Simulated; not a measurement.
# TaC (Fm-3m): optical mode 2 T1u, moving along [-110] against strain, fitted and tested on a withheld row

The database entry behind the starting cell differs from later determinations by our own check (0.1 to 0.3 % short, probably kX units), so it need not match the best structure at ambient conditions.

System: TaC (Fm-3m), 1 C and 1 Ta in the cell. From the study “TaC (Fm-3m) under uniaxial strain along [110]”.

Method: DFT PBEsol, scalar-relativistic, plane waves, PAW; PAW set soft_1. Settings shared by all rows: cutoff 420 eV, 16×16×16 k-mesh. These are harmonic frequencies at zero temperature: anharmonic shifts, linewidths and thermal expansion are left out. Spin-orbit coupling is left out, which can matter for the heavy elements here. The runs are without spin polarisation, although the cell has an odd electron count. The PAW files were made for PBE; the program adapts parts of them to the functional of the run, but their partial waves stay those of PBE, an approximation that was not tested in this session. Only the zone centre was solved, so an instability at another wavevector cannot show here.

Optical modes are counted from below at rest and tracked from member to member by their patterns, and modes that stay within 0.3 cm⁻¹ of each other stand once; labels, where given, are those at rest; the edges not held and the atoms are relaxed in each cell; all runs use 16×16×16 k points and Methfessel-Paxton smearing of 0.2 eV.

The table, with one value held back:

```csv
strain (%),"optical mode 2 T1u, moving along [-110] (cm⁻¹)"
-4,596.88
-3,589.00
-2,581.37
-1,573.41
0,564.92
1,556.03
2,546.95
3,?
4,528.65
```

**Question.** Fit the rows given and predict the optical mode 2 T1u, moving along [-110] at strain = 3 %.

**Law.** A mode that keeps its pattern shifts smoothly with strain, linearly at first; a cubic holds the slope and its change. In symbols, ω = c0 + c1 x + c2 x² + c3 x³, x in %, with optical mode 2 T1u, moving along [-110] in cm⁻¹.

**Fit.** Least squares on 8 rows gives c0 = 564.786, c1 = -8.5993, c2 = -0.13207 and c3 = 0.0051316.

```csv
strain (%),computed,fit,computed − fit
-4,596.88,596.742,0.138
-3,589.00,589.257,-0.257
-2,581.37,581.415,-0.045
-1,573.41,573.248,0.162
0,564.92,564.786,0.134
1,556.03,556.060,-0.030
2,546.95,547.100,-0.150
4,528.65,528.604,0.046
```

At zero strain the mode shifts by -8.6 cm⁻¹, or -1.52 %, for each percent of strain.

**Prediction.** At strain = 3 % the law predicts 537.938 cm⁻¹. The computed value is 537.86 cm⁻¹, 0.078 below the prediction (under 0.1 % of it). The row lies between fitted rows, so this is an interpolation. The miss is smaller than the rms residual of the fit, 0.140.

Wall times in the study that this comes from, which may hold more runs than are used here (PBEsol, TaC, 2 atoms, k-mesh 16×16×16, cutoff 420 eV), all on 4 threads of Intel Xeon at 2.50GHz (Skylake/Cascade Lake), shared host:

| run | runs | wall time |
| --- | --- | --- |
| cell relaxation | 10 | 13 to 82 s each |
| DFPT phonons | 9 | 30 s to 1.9 min each |

[Logs are printed without paths, hosts, clocks, repeated set-up lines and the standing remarks that a program may print on its own settings, such as how far it seeks lower states.]

[Hosts, paths, dates, database ids (printed as entryN), source tags and the programs' standing remarks are cut or masked in the printed files.]
